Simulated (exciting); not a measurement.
Consider SiS2, space group Ibam.

```xyz
6
Lattice="-2.7820 4.7725 2.7760 2.7820 -4.7725 2.7760 2.7820 4.7725 -2.7760" Properties=species:S:1:pos:R:3 pbc="T T T"
S     1.1618   -1.1282    2.7760
S     1.6202    5.9007    0.0000
S     1.6202    3.6443    2.7760
S     1.1618    1.1282    0.0000
Si    0.0000    0.0000    1.3880
Si    0.0000    0.0000    4.1640
```

Absorber: atom 1, with 2 Si at 2.13 Å (bent, 81°, site symmetry m). Method: exciting, all-electron LAPW+lo, PBEsol, exchange and screened direct term (singlet BSE), 3×3×2 shifted k points, 49 conduction bands, |G+q| up to 3 bohr⁻¹, full RPA screening with nempty = 86, Lorentzian half width 0.45 eV.

Q: Predict the S K near-edge structure at this level.

Bound core exciton? Yes on this mesh: the first bright state (over 5 % of the brightest) lies at -1.81 eV from the Kohn–Sham onset and at -1.88 eV from the lowest bare transition of its own mesh. Maxima (height): -1.8 eV (1.00), -0.6 eV (0.97), 4.4 eV (0.49), 7.4 eV (0.33) and 13.2 eV (0.30).

Energy from the Kohn–Sham onset, core level to the lowest empty state found on the meshes used; Im ε in relative units:

```csv
E (eV),Im ε
-6.0,0.02
-5.5,0.03
-5.0,0.04
-4.5,0.05
-4.0,0.06
-3.5,0.09
-3.0,0.16
-2.5,0.33
-2.0,0.83
-1.5,0.85
-1.0,0.86
-0.5,0.97
0.0,0.79
0.5,0.69
1.0,0.62
1.5,0.53
2.0,0.39
2.5,0.36
3.0,0.35
3.5,0.36
4.0,0.42
4.5,0.48
5.0,0.43
5.5,0.35
6.0,0.32
6.5,0.29
7.0,0.30
7.5,0.33
8.0,0.30
8.5,0.29
9.0,0.25
9.5,0.26
10.0,0.26
10.5,0.27
11.0,0.27
11.5,0.27
12.0,0.29
12.5,0.30
13.0,0.30
13.5,0.30
14.0,0.27
14.5,0.24
15.0,0.23
15.5,0.25
```

With 18 k points the binding energies are rough, and fine structure above the first lines is partly noise of the mesh. Exchange and the short-range direct term aren't converged in the kernel cutoff. The zero comes from the unshifted 3×3×3 ground-state mesh; it is exact only where the band minimum lies on that mesh. The structure is a published determination, not relaxed.

Wall times in the study that this comes from, which may hold more runs than are used here (exciting, PBEsol, LAPW, SiS2, 6 atoms), all on 2 MPI ranks of Arm Neoverse V1, shared host:

| run | k-mesh | empty bands | runs | wall time |
| --- | --- | --- | --- | --- |
| SCF | 3×3×3 | – | 2 | 3.2 to 3.4 min each |
| core-level BSE | 3×3×2 | 49 | 1 | 35 min |

Each time is that of one step. Some steps read the files of earlier runs, which need not all be listed here.

[Banner, clock and machine lines of the logs are left out without a mark of their own.]

[Logs are printed without paths, hosts, clocks, repeated set-up lines and the standing remarks that a program may print on its own settings, such as how far it seeks lower states.]

[Hosts, paths, dates, database ids (printed as entryN), source tags and the programs' standing remarks are cut or masked in the printed files.]
